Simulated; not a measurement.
# CdSe (P6_3mc): V_Cd, q = +1

How does the lattice of CdSe (P6_3mc) respond to V_Cd at charge +1, and which states lie at the filling edge? The model is a cell of 72 host atoms with 1 Cd taken out.

Method: plane-wave PAW DFT, r2SCAN; relaxation and single points of a defect supercell at fixed charge in a uniform background.

## Step 1: Starting point

The cell holds 71 atoms: 35 Cd and 36 Se. Its edges and angles: a = 13.023 Å, b = 13.023 Å, c = 14.159 Å, α = 90.0°, β = 90.0°, γ = 120.0°. It derives from CdSe (space group P6_3mc). Nearest the centre at fractional (0.444, 0.556, 0.500): Se12 at 2.66 Å, Se43 at 2.66 Å, Se36 at 2.66 Å, Se38 at 2.66 Å, Cd14 at 4.34 Å, Cd45 at 4.34 Å, Cd37 at 4.34 Å, Cd10 at 4.34 Å. The cell carries charge +1.

Screening for the image-charge correction: ε∞ = (8.02, 8.02, 8.09), ε0 = (11.43, 11.43, 12.09), computed on the host (DFPT, PBEsol, on the r2SCAN cell), and a cell off the functional's own equilibrium shifts the ionic part.

The cell's shortest repeat is 13.0 Å.

Spin is on, and the cell's moment is fixed at 1 μB.

## Step 2: Relaxing the atoms, r2SCAN

Each atom starts 0.05 Å or so off its site in a random direction: a symmetric start keeps its symmetry, and would miss off-centre moves and Jahn–Teller distortions. Forces are taken at one point at (¼, ¼, ¼). The cell holds 1 electron fewer than the neutral one, with a uniform background that keeps it neutral on the whole. The electron count is odd, so at least one spin is unpaired; this run locks the moment at 1 μB.

qp1_M1.relax/input.yaml reads:

```yaml
crystal:
  lattice:
    - [13.02269577, 0.0, 0.0]
    - [-6.51134789, 11.27798537, 0.0]
    - [0.0, 0.0, 14.15932736]
  atoms:
    - { symbol: Cd, position: [0.11111111, 0.22222222, 2.861e-05] }
    - { symbol: Cd, position: [0.22222222, 0.11111111, 0.25002861] }
    - { symbol: Se, position: [0.11111111, 0.22222222, 0.18797139] }
    - { symbol: Se, position: [0.22222222, 0.11111111, 0.43797139] }
    - { symbol: Cd, position: [0.11111111, 0.22222222, 0.50002861] }
    - { symbol: Cd, position: [0.22222222, 0.11111111, 0.75002861] }
    - { symbol: Se, position: [0.11111111, 0.22222222, 0.68797139] }
    - { symbol: Se, position: [0.22222222, 0.11111111, 0.93797139] }
    - { symbol: Cd, position: [0.11111111, 0.55555556, 2.861e-05] }
    - { symbol: Cd, position: [0.22222222, 0.44444444, 0.25002861] }
    - { symbol: Se, position: [0.11111111, 0.55555556, 0.18797139] }
    - { symbol: Se, position: [0.22222222, 0.44444444, 0.43797139] }
    - { symbol: Cd, position: [0.11111111, 0.55555556, 0.50002861] }
    - { symbol: Cd, position: [0.22222222, 0.44444444, 0.75002861] }
    - { symbol: Se, position: [0.11111111, 0.55555556, 0.68797139] }
    - { symbol: Se, position: [0.22222222, 0.44444444, 0.93797139] }
    - { symbol: Cd, position: [0.11111111, 0.88888889, 2.861e-05] }
    - { symbol: Cd, position: [0.22222222, 0.77777778, 0.25002861] }
    - { symbol: Se, position: [0.11111111, 0.88888889, 0.18797139] }
    - { symbol: Se, position: [0.22222222, 0.77777778, 0.43797139] }
    - { symbol: Cd, position: [0.11111111, 0.88888889, 0.50002861] }
    - { symbol: Cd, position: [0.22222222, 0.77777778, 0.75002861] }
    - { symbol: Se, position: [0.11111111, 0.88888889, 0.68797139] }
    - { symbol: Se, position: [0.22222222, 0.77777778, 0.93797139] }
    - { symbol: Cd, position: [0.44444444, 0.22222222, 2.861e-05] }
    - { symbol: Cd, position: [0.55555556, 0.11111111, 0.25002861] }
    - { symbol: Se, position: [0.44444444, 0.22222222, 0.18797139] }
    - { symbol: Se, position: [0.55555556, 0.11111111, 0.43797139] }
    - { symbol: Cd, position: [0.44444444, 0.22222222, 0.50002861] }
    - { symbol: Cd, position: [0.55555556, 0.11111111, 0.75002861] }
    - { symbol: Se, position: [0.44444444, 0.22222222, 0.68797139] }
    - { symbol: Se, position: [0.55555556, 0.11111111, 0.93797139] }
    - { symbol: Cd, position: [0.44444444, 0.55555556, 2.861e-05] }
    - { symbol: Cd, position: [0.55555556, 0.44444444, 0.25002861] }
    - { symbol: Se, position: [0.44444444, 0.55555556, 0.18797139] }
    - { symbol: Se, position: [0.55555556, 0.44444444, 0.43797139] }
    - { symbol: Cd, position: [0.55555556, 0.44444444, 0.75002861] }
    - { symbol: Se, position: [0.44444444, 0.55555556, 0.68797139] }
    - { symbol: Se, position: [0.55555556, 0.44444444, 0.93797139] }
    - { symbol: Cd, position: [0.44444444, 0.88888889, 2.861e-05] }
    - { symbol: Cd, position: [0.55555556, 0.77777778, 0.25002861] }
    - { symbol: Se, position: [0.44444444, 0.88888889, 0.18797139] }
    - { symbol: Se, position: [0.55555556, 0.77777778, 0.43797139] }
    - { symbol: Cd, position: [0.44444444, 0.88888889, 0.50002861] }
    - { symbol: Cd, position: [0.55555556, 0.77777778, 0.75002861] }
    - { symbol: Se, position: [0.44444444, 0.88888889, 0.68797139] }
    - { symbol: Se, position: [0.55555556, 0.77777778, 0.93797139] }
    - { symbol: Cd, position: [0.77777778, 0.22222222, 2.861e-05] }
    - { symbol: Cd, position: [0.88888889, 0.11111111, 0.25002861] }
    - { symbol: Se, position: [0.77777778, 0.22222222, 0.18797139] }
    - { symbol: Se, position: [0.88888889, 0.11111111, 0.43797139] }
    - { symbol: Cd, position: [0.77777778, 0.22222222, 0.50002861] }
    - { symbol: Cd, position: [0.88888889, 0.11111111, 0.75002861] }
    - { symbol: Se, position: [0.77777778, 0.22222222, 0.68797139] }
    - { symbol: Se, position: [0.88888889, 0.11111111, 0.93797139] }
    - { symbol: Cd, position: [0.77777778, 0.55555556, 2.861e-05] }
    - { symbol: Cd, position: [0.88888889, 0.44444444, 0.25002861] }
    - { symbol: Se, position: [0.77777778, 0.55555556, 0.18797139] }
    - { symbol: Se, position: [0.88888889, 0.44444444, 0.43797139] }
    - { symbol: Cd, position: [0.77777778, 0.55555556, 0.50002861] }
    - { symbol: Cd, position: [0.88888889, 0.44444444, 0.75002861] }
    - { symbol: Se, position: [0.77777778, 0.55555556, 0.68797139] }
    - { symbol: Se, position: [0.88888889, 0.44444444, 0.93797139] }
    - { symbol: Cd, position: [0.77777778, 0.88888889, 2.861e-05] }
    - { symbol: Cd, position: [0.88888889, 0.77777778, 0.25002861] }
    - { symbol: Se, position: [0.77777778, 0.88888889, 0.18797139] }
    - { symbol: Se, position: [0.88888889, 0.77777778, 0.43797139] }
    - { symbol: Cd, position: [0.77777778, 0.88888889, 0.50002861] }
    - { symbol: Cd, position: [0.88888889, 0.77777778, 0.75002861] }
    - { symbol: Se, position: [0.77777778, 0.88888889, 0.68797139] }
    - { symbol: Se, position: [0.88888889, 0.77777778, 0.93797139] }
  host:
    repeats: [3, 3, 2]
    atoms:
      - { symbol: Cd, position: [0.33333333, 0.66666667, 5.722e-05] }
      - { symbol: Cd, position: [0.66666667, 0.33333333, 0.50005722] }
      - { symbol: Se, position: [0.33333333, 0.66666667, 0.37594278] }
      - { symbol: Se, position: [0.66666667, 0.33333333, 0.87594278] }
total_charge: 1
basis:
  ecutwfc: 500
  xc_grid: 2
hamiltonian:
  xc: r2scan
  pseudopotentials: { kind: paw, paw: { folder: soft_1 } }
kpoints:
  mp_grid: { grid: [1, 1, 1], shift: [0.25, 0.25, 0.25] }
magnetization:
  spin_polarized: true
  initial_magnetization: 1
  spin_locking: { lock_magnetization: hard }
scf:
  occupations: { method: fixed }
  max_iter: 100
output:
  forces: true
  charged_corrections:
    epsilon: [8.02, 8.02, 8.09]
    static_epsilon: [11.43, 11.43, 12.09]
    defect_position: [0.444444, 0.555556, 0.500029]
relax:
  f_tol: 0.02
  max_steps: 80
  random_displacement: { amplitude: 0.05, seed: 162 }
checkpoint:
  write: "../qp1_M1.relax.run"
  compress: false
  write_wavefunctions: true
  write_every: 100000
```

Command:

```console
$ dft run input.yaml --threads 6 --pin off --max-ram 37683MiB --backend cuda --events-out ev --progress --plain --runs-dir out
```

Numbers of over 12 decimals in the logs are rounded to 6 here.

The log of the run:

```text
[... repeated set-up lines and file paths are left out, and long positions are rounded to six places ...]
Warning: This run holds its total moment fixed (magnetization.spin_locking.lock_magnetization: hard) and mixes its density by anderson or broyden (scf.mixing.algorithm, typed or taken by auto). [...]
Engine: dft, x86_64-unknown-linux-gnu
Pseudopotentials: kind: paw
Pseudopotential: Cd, paw, valence charge 20, recommended cutoff 500 eV (meta_gga), soft_1/Cd.paw
Pseudopotential: Se, paw, valence charge 16, recommended cutoff 500 eV (meta_gga), soft_1/Se.paw
Functional definition: r2SCAN
  parameter k0 = 0.174
  parameter k1 = 0.065
  parameter a1 = 4.9479
  exchange = r2scan_x(k0 = k0, k1 = k1, a1 = a1)
  correlation = r2scan_c
device memory: the entry about to start is reckoned to put 17.8 GiB on a device that reports 60.6 GiB free
GPU FFT provider: cuFFT
GPU libraries: cuBLAS 13.8.2, cuFFT 12.4.0, cuSOLVER 12.3.4
Crystal: 71 atoms, lattice volume = 2079.577 Å³
Basis set: ecut = 500 eV, 52785 PW (Γ), exchange–correlation on 192×192×216 points (8 copies of the dense FFT grid, shifted against one another)
Bands: 766, of which v1, the nominal top of the filled ones, is band 638 counted from 1 (637 counted from 0)
Symmetry: 1 space group operations
k-points: 1
Non-local potential: Cd, projectors of the file, l = 0: 3, l = 1: 2, l = 2: 2, l = 3: 1
Non-local potential: Se, projectors of the file, l = 0: 2, l = 1: 2, l = 2: 3, l = 3: 1
PAW form: soft (Blöchl's): semilocal exchange-correlation on the pseudo side does not see the compensation charge
PAW frozen core: Cd, regenerated for the run's functional (the file was generated under x = pbe(κ = 0.804, μ = 0.219515), c = pbe(β = 0.066725))
PAW frozen core: Se, regenerated for the run's functional (the file was generated under x = pbe(κ = 0.804, μ = 0.219515), c = pbe(β = 0.066725))
PAW one-centre angular grid: Cd, 590 points (default); XC on 160 Gauss nodes
PAW one-centre angular grid: Se, 590 points (default); XC on 160 Gauss nodes
Initial density: superposition of atomic densities (chi_scale 0.1, normalization cell, long waves kept (reshape's long-wave potential 0.26 eV rms))
Starting moments: Σ|m| = 1 μB on 71 of 71 sites
Initial wavefunctions: pseudopotential atomic-orbital guess
GPU buffer pool allocated for 995328 grid points (all kernels)
GPU transforms: local potential and band sums: pruned to the plane-wave sphere, on 96×96×108
Functional: x = r2scan, c = r2scan; τ floored in thin density (d = 2e-4 eV/Å³)
SCF iter   1: F=—  HF=-486675.970567 eV  |F-HF|=—  |Δ(HF+E_count)|=         —  Δρ=2.67e-2 (↑2.64e-2 ↓2.67e-2)  dr2=6.22e1  dr2_τ=3.19e-2  dr2_m=7.41e-2  M=1.000 μB ∫|m|=1.032 μB  β_m=1.20  ethr=3.10e-3  ⟨swp⟩=4.0  Hψ=4174  notcnv=0  defer=252
preconditioner: auto → Resta (q_TF=auto, 2.515 Å⁻¹)  ε∞=3.4  [insulator: Δε(μ)=0.117 eV  Ē_g=13.213 eV  n_scr=562 (ndim 8)  ℏωp=20.5 eV  f_vac=0.179  ε∞_Penn≈3.4]
spin=Collinear: Resta preconditioning applied to the charge; magnetization (m = ρ↑ − ρ↓) channel mixes plain (no charge-response kernel on spin).
SCF iter   2: F=—  HF=-486663.397222 eV  |F-HF|=—  |Δ(HF+E_count)|=    1.26e1  Δρ=1.56e-2 (↑1.56e-2 ↓1.56e-2)  dr2=1.92e1  dr2_τ=1.79e-1  dr2_m=1.09e-2  M=1.000 μB ∫|m|=1.474 μB  β_m=1.20  ethr=3.10e-3  ⟨swp⟩=2.0  Hψ=2181  notcnv=0  defer=251  κ⁻¹=1.0e0(r=1)
SCF iter   3: F=—  HF=-486659.137906 eV  |F-HF|=—  |Δ(HF+E_count)|=    4.26e0  Δρ=7.11e-3 (↑7.11e-3 ↓6.98e-3)  dr2=2.95e0  dr2_τ=2.31e-2  dr2_m=9.80e-3  M=1.000 μB ∫|m|=1.921 μB  β_m=1.20  ethr=1.51e-3  ⟨swp⟩=2.0  Hψ=2099  notcnv=0  defer=253  κ⁻¹=1.3e-1(r=2)
SCF iter   4: F=—  HF=-486659.002945 eV  |F-HF|=—  |Δ(HF+E_count)|=   1.35e-1  Δρ=4.79e-3 (↑4.45e-3 ↓4.79e-3)  dr2=1.28e0  dr2_τ=7.20e-3  dr2_m=1.71e-2  M=1.000 μB ∫|m|=1.986 μB  β_m=1.20  ethr=2.32e-4  ⟨swp⟩=2.0  Hψ=2104  notcnv=0  defer=253  κ⁻¹=4.3e-2(r=3)
SCF iter   5: F=—  HF=-486659.051784 eV  |F-HF|=—  |Δ(HF+E_count)|=   4.88e-2  Δρ=3.55e-3 (↑3.18e-3 ↓3.55e-3)  dr2=9.10e-1  dr2_τ=3.05e-3  dr2_m=9.41e-3  M=1.000 μB ∫|m|=2.122 μB  β_m=1.20  ethr=1.01e-4  ⟨swp⟩=2.5  Hψ=1896  notcnv=0  defer=253  κ⁻¹=5.3e-3(r=4)
SCF iter   6: F=—  HF=-486659.017969 eV  |F-HF|=—  |Δ(HF+E_count)|=   3.38e-2  Δρ=2.26e-3 (↑2.26e-3 ↓1.98e-3)  dr2=3.54e-1  dr2_τ=1.81e-3  dr2_m=7.95e-3  M=1.000 μB ∫|m|=2.379 μB  β_m=1.20  ethr=7.14e-5  ⟨swp⟩=3.0  Hψ=2110  notcnv=0  defer=253  κ⁻¹=5.2e-3(r=5)
SCF iter   7: F=—  HF=-486659.085936 eV  |F-HF|=—  |Δ(HF+E_count)|=   6.80e-2  Δρ=1.91e-3 (↑1.43e-3 ↓1.91e-3)  dr2=6.16e-1  dr2_τ=1.28e-3  dr2_m=1.56e-2  M=1.000 μB ∫|m|=2.647 μB  β_m=1.20  ethr=2.78e-5  ⟨swp⟩=3.0  Hψ=2178  notcnv=0  defer=253  κ⁻¹=6.7e-4(r=6)
SCF iter   8: F=—  HF=-486659.065812 eV  |F-HF|=—  |Δ(HF+E_count)|=   2.01e-2  Δρ=7.50e-4 (↑6.98e-4 ↓7.50e-4)  dr2=1.05e-1  dr2_τ=1.81e-4  dr2_m=1.86e-3  M=1.000 μB ∫|m|=2.497 μB  β_m=1.20  ethr=2.78e-5  ⟨swp⟩=3.0  Hψ=1953  notcnv=0  defer=253  κ⁻¹=3.1e-4(r=7)
SCF iter   9: F=—  HF=-486659.049267 eV  |F-HF|=—  |Δ(HF+E_count)|=   1.65e-2  Δρ=8.45e-4 (↑4.66e-4 ↓8.45e-4)  dr2=7.31e-2  dr2_τ=2.09e-4  dr2_m=3.49e-3  M=1.000 μB ∫|m|=2.490 μB  β_m=1.20  ethr=8.26e-6  ⟨swp⟩=2.0  Hψ=2065  notcnv=0  defer=253  κ⁻¹=3.1e-4(r=8)
[...]
relax step   6: F+E_penalty+E_count = -486659.72682655 eV  Δ(F+E_penalty+E_count) = -6.948e-4 eV  max|allowed force component| = 8.761e-3 eV/Å  Δτ_max = 0.0175 Å  (12 SCF iters, accepted)
NSCF: frozen V_eff on 1 k-points
the band table was solved once a step of the walk had ended and its energy, with any forces and stress, was formed, with the checks that follow a solve (6047 applications of the Hamiltonian). They found nothing against the state; [...]
iter 1 solved again at ethr=2.66e-12 eV; its pass at ethr=3.10e-3 eV (dr2=3.39e-8 eV) is discarded
SCF iter   1: F=—  HF=-486659.726826 eV  |F-HF|=—  |Δ(HF+E_count)|=         —  Δρ=8.80e-7 (↑8.34e-7 ↓8.80e-7)  dr2=3.38e-8  dr2_τ=3.68e-10  dr2_m=7.86e-10  M=1.000 μB ∫|m|=2.031 μB  β_m=1.20  ethr=2.66e-12  ⟨swp⟩=2.0  Hψ=5525  notcnv=0
SCF iter   2: F=-486659.726826 eV  HF=-486659.726826 eV  |F-HF|=2.80e-8  |Δ(HF+E_count)|=   2.78e-8  Δρ=6.55e-7 (↑6.21e-7 ↓6.55e-7)  dr2=2.18e-8  dr2_τ=1.95e-10  dr2_m=2.93e-10  M=1.000 μB ∫|m|=2.030 μB  ethr=2.65e-12  ⟨swp⟩=3.0  Hψ=3511  notcnv=0
SCF 7 converged in 2 iterations: F = -486659.726826 eV  dr2 = 2.18e-8
NSCF: frozen V_eff on 1 k-points
the band table was solved once a step of the walk had ended and its energy, with any forces and stress, was formed, with the checks that follow a solve (4697 applications of the Hamiltonian). They found nothing against the state; [...]
SCF converged after 2 iterations
Stability not checked: this state was not tested for a lower state beside it, because the mixer in use, unlike msr1, does not test its closes by its own steps (another_mixer; see scf.mixing.algorithm and scf.lower_state_search)
Magnetization: 1.0000 μB (638.0000 up, 637.0000 down)
Absolute magnetization: 2.0317 μB (∫|ρ↑−ρ↓|, with the PAW one-centre terms)
Spin contamination: 0.3972 ħ² per cell (⟨S²⟩ above its minimum at these occupations)
Per-site moments (μB) at R_I (Å): [(-0.000313542, 1.096399), (-0.00100168, 1.097090), (-0.00622899, 1.096198), [... 68 left out ...]
Free energy (F): -486659.726826 eV
Harris-Foulkes:  -486659.726826 eV  (|F-HF|=2.80e-8)
Internal energy: -486659.726826 eV  (E = F + TS)
E sigma→0 (E₀):  -486659.726826 eV
Fermi energy:    6.144925 (↑ 6.140221, ↓ 6.144925) eV
--- Per-component energies (eV) ---
  E_band       = -33803.904660
  E_kinetic    = 19386.252210
  E_local      = -239446.476592  (includes V_loc(G=0)·N_el)
  E_nonlocal   = -8492.015829
  E_hartree    = 116303.528749
  E_xc         = -8088.382195
  E_vxc        = -11050.180467  (∫ρ·V_xc dr)
  E_paw        = -221376.189918  (= ΣΔE_a)
  E_vpaw       = -27502.676415  (= ΣTr[D̂ρ^β])
  E_aug_tail   = 0.000189  (compensation charges beyond the density's cutoff)
  E_vtau       = 694.135507  (kinetic-family band-sum trace: ∫τ·v_τ [+ j·A + Jᵃ·Aᵃ] dr)
  E_ewald      = -144863.145315
  E_core_change = -83.298126  (= ΣΔE_core)
  E_smearing   = -0.000000  (= −TS)
  E_closure    = -0.000000  (closes the sum)
  E_deformation_potential = 12.347108  (in the stress; not in F)
  Σ components = -486659.726826   (vs F -486659.726826, Δ=0.00e0)
--- Forces (eV/Å), atoms counted from 1 ---
  atom   1  Cd    -0.00052790    -0.00032260     0.00063417
  atom   2  Cd     0.00145103    -0.00178939     0.00039644
  [... 7 atoms left out ...]
  atom  10  Cd    -0.00009842    -0.00148095    -0.00249236
  [... 1 atom left out ...]
  atom  12  Se     0.00093017    -0.00066748     0.00242611
  [... 1 atom left out ...]
  atom  14  Cd    -0.00669590    -0.00396158     0.00032651
  [... 19 atoms left out ...]
  atom  34  Cd    -0.00257867     0.00324031    -0.00673957
  [... 1 atom left out ...]
  atom  36  Se     0.00130131    -0.00118475    -0.00074315
  atom  37  Cd     0.00533606    -0.00218702    -0.00374688
  atom  38  Se     0.00179465    -0.00190310     0.00457431
  [... 2 atoms left out ...]
  atom  41  Cd    -0.00047934     0.00325529     0.00639116
  [... 1 atom left out ...]
  atom  43  Se     0.00147006    -0.00010155    -0.00370584
  [... 1 atom left out ...]
  atom  45  Cd    -0.00076414     0.00875401     0.00155433
  [... 26 atoms left out ...]
  max |Σ_I F_I| component: 1.03e-2 eV/Å
--- Charged-cell corrections in eV (Makov–Payne, q = +1.000 e, ε = [11.430, 11.430, 12.090]) ---
  F (periodic)     = -486659.726826  (uncorrected; the corrections below are reported, never added to it)
  E_corr1          = +0.137775  (monopole, q²α_M/2ε̄L, of the cell on which ε is isotropic)
  F Makov-Payne    = -486659.589051  (F + E_corr1; no measured alignment; for a localised charge, not one spread in a band: unchecked)
  no potential alignment in this run, which stands beside a crystal: run the host's input off dft write-host-input, and read the two finished runs by dft place-levels (neither reads a slab, a wire or a sheet, whose cell leaves a vacuum)
--- Band table (eV) ---
  k-point 0 ↑: bands = ["-97.9816", "-97.9798", "-97.9797", "-97.9788", [... 758 left out ...] "14.7763", "14.7956", "14.8247", "14.8670"]
  k-point 0 ↓: bands = ["-97.9810", "-97.9793", "-97.9789", "-97.9782", [... 758 left out ...] "14.7850", "14.8062", "14.8340", "14.8765"]
--- Relaxed structure (6 steps of the walk, 6 accepted, 0 SCFs on fresh bases) ---
  F+E_penalty+E_count = -486659.72682655 eV   max|allowed force component| = 8.761e-3 eV/Å
  atoms:
    - { symbol: Cd, position: [0.111117, 0.224137, -0.000315] }
    - { symbol: Cd, position: [0.222704, 0.110681, 0.250144] }
    [... 7 atoms left out ...]
    - { symbol: Cd, position: [0.222835, 0.442903, 0.260284] }
    [... 1 atom left out ...]
    - { symbol: Se, position: [0.239989, 0.455242, 0.444694] }
    [... 1 atom left out ...]
    - { symbol: Cd, position: [0.227285, 0.445608, 0.744555] }
    [... 19 atoms left out ...]
    - { symbol: Cd, position: [0.554181, 0.444304, 0.255239] }
    [... 1 atom left out ...]
    - { symbol: Se, position: [0.551758, 0.448955, 0.441401] }
    - { symbol: Cd, position: [0.555331, 0.446287, 0.745684] }
    - { symbol: Se, position: [0.446050, 0.556106, 0.677870] }
    [... 2 atoms left out ...]
    - { symbol: Cd, position: [0.554772, 0.772738, 0.258553] }
    [... 1 atom left out ...]
    - { symbol: Se, position: [0.546550, 0.762256, 0.444552] }
    [... 1 atom left out ...]
    - { symbol: Cd, position: [0.555649, 0.773082, 0.746252] }
    [... 26 atoms left out ...]
```

Run time: 50 s. Hardware: 1 × NVIDIA H100 80GB HBM3 with 6 threads of AMD EPYC 7R13 (Zen 3), shared host; peak memory 6.6 GiB; 88 s of CPU time.

Step by step:

```tsv
step	energy less that of the first step (eV)	largest force component (eV/Å)
1	0.0000	0.5361
2	-0.4291	0.4603
3	-0.6278	0.1377
4	-0.6412	0.1080
5	-0.6518	0.0223
6	-0.6525	0.0088
```

The atoms that moved most (Å, from the sites as typed, ahead of the random displacement):

```tsv
atom	dx	dy	dz	length
Se12	0.160	0.121	0.096	0.222
Se43	-0.017	-0.176	0.094	0.200
Cd10	0.017	-0.018	0.146	0.148
Se38	0.017	0.005	-0.143	0.144
Cd5	-0.031	0.124	-0.063	0.142
Cd41	0.022	-0.058	0.121	0.136
Cd68	-0.108	-0.026	-0.040	0.118
Se36	-0.079	0.050	0.049	0.106
```

The largest force component ends at 0.0088 eV/Å, within the tolerance of 0.02 eV/Å. The energy fell by 0.65 eV, counted from the randomly displaced start.

Neighbours of the ideal centre at the end:

```tsv
atom	distance (Å)
Se12	2.435
Se43	2.460
Se38	2.518
Se36	2.551
Cd41	4.206
Cd10	4.216
Cd14	4.241
Cd5	4.249
Cd45	4.263
Cd68	4.266
Cd34	4.269
Cd37	4.274
Cd13	4.278
Cd29	4.280
Cd44	4.280
Cd60	4.282
```

(Continued in part 2 of 2.)

[Logs are printed without paths, hosts, clocks, repeated set-up lines and the standing remarks that a program may print on its own settings, such as how far it seeks lower states.]

[Hosts, paths, dates, database ids (printed as entryN), source tags and the programs' standing remarks are cut or masked in the printed files.]

[A defect's name tells the site on which it was built; relaxed atoms can leave that site.]

[For some hosts the program warned that the k-mesh of the response run may be too coarse for force constants and the static dielectric constant; such warnings are not shown here.]
